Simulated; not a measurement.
## LaC2 with scattered vacancies (105 atoms): a reference run and its variants

The cell holds 105 atoms: 35 La and 70 C. Its edges and angles: a = 11.802 Å, b = 11.802 Å, c = 13.144 Å, α = 90.0°, β = 90.0°, γ = 90.0°. It derives from LaC2 (I4/mmm, COD entry), repeated 3×3×2. I4/mmm (COD entry) LaC2 (cell 3.934, 3.934, 6.572, 90, 90, 90), 3 x 3 x 2 conventional cells, 1 La, 2 C removed at random; not relaxed, displaced by a Gaussian of 0.02 Å.

Geometry: as built.

Reference run: Kohn-Sham DFT, PBE, PAW (set soft_2), plane waves, cutoff 420 eV, Γ point, fermi-dirac smearing of 0.05 eV.

```
r.m.s. force component                           : 0.934 eV/Å
pressure                                         : 1.55 GPa
spacing of highest filled and lowest empty level : 0.0434 eV
SCF cycles                                       : 11
time                                             : 61 s on 4 threads of Arm Neoverse V1, shared host
```

**Question.** The same geometry is run again with each of these changes. How far do the results move, and how long does each run take?
- k-mesh 2×2×2
- dispersion D3(BJ)+ATM
- functional BLYP
- JTH PAW set (840 eV)
- cutoff 200 eV
- cutoff 300 eV
- basis.xc_grid = 1 and scf.lower_state_search = "light"

Differences are against the plane-wave reference (Kohn-Sham DFT, PBE, PAW (set soft_2), plane waves), whose r.m.s. force component is 0.934 eV/Å. Energies are set beside the reference only for runs with its functional, potentials and electron count. The program adds a Pulay correction for the finite basis to its stress, so pressure follows the cutoff otherwise than in a code without one. Times are for 4 threads of Arm Neoverse V1, shared host. The reference's time includes grids, which some other runs skip.

| run | Δ force, r.m.s. (meV/Å) | share of r.m.s. force (%) | Δ energy (meV/atom) | Δ pressure (GPa) | cycles | time | host memory (GiB) |
| --- | --- | --- | --- | --- | --- | --- | --- |
| reference | - | - | - | - | 11 | 61 s | 2.8 |
| k-mesh 2×2×2 | 135 | 14.4 | -13.2 | -0.108 | 11 | 12 min | 7.0 |
| dispersion D3(BJ)+ATM | 3.88 | 0.415 | - | -1.90 | 11 | 54 s | 2.8 |
| functional BLYP | 212 | 22.7 | - | 3.58 | 11 | 57 s | 2.8 |
| JTH PAW set (840 eV) | 28.0 | 3.00 | - | 0.369 | 15 | 3.9 min | 6.4 |
| cutoff 200 eV | 178 | 19.0 | 1334 | 4.10 | 11 | 22 s | 1.3 |
| cutoff 300 eV | 131 | 14.0 | 104 | 0.233 | 10 | 36 s | 1.9 |
| basis.xc_grid = 1 and scf.lower_state_search = "light" | 0.216 | 0.0231 | -0.0013 | -3.0e-4 | 11 | 52 s | 2.7 |

Among the changes of functional, dispersion, potentials or spin set against this reference, functional BLYP moves the forces most, by 212 meV/Å r.m.s. (23 %). Among numerical settings the force difference runs from 0.22 meV/Å (basis.xc_grid = 1 and scf.lower_state_search = "light") to 178 meV/Å (cutoff 200 eV). The tighter setting k-mesh 2×2×2 moves forces by 14 %, so the reference isn't converged in that respect. The main run has no spin polarisation, so any moments at edges, vacancies or dangling bonds can't form in it. The electron count is odd and the run has no spin polarisation, so levels at the top are partly filled by construction.

[Logs are printed without paths, hosts, clocks, repeated set-up lines and the standing remarks that a program may print on its own settings, such as how far it seeks lower states.]

[Hosts, paths, dates, database ids (printed as entryN), source tags and the programs' standing remarks are cut or masked in the printed files.]
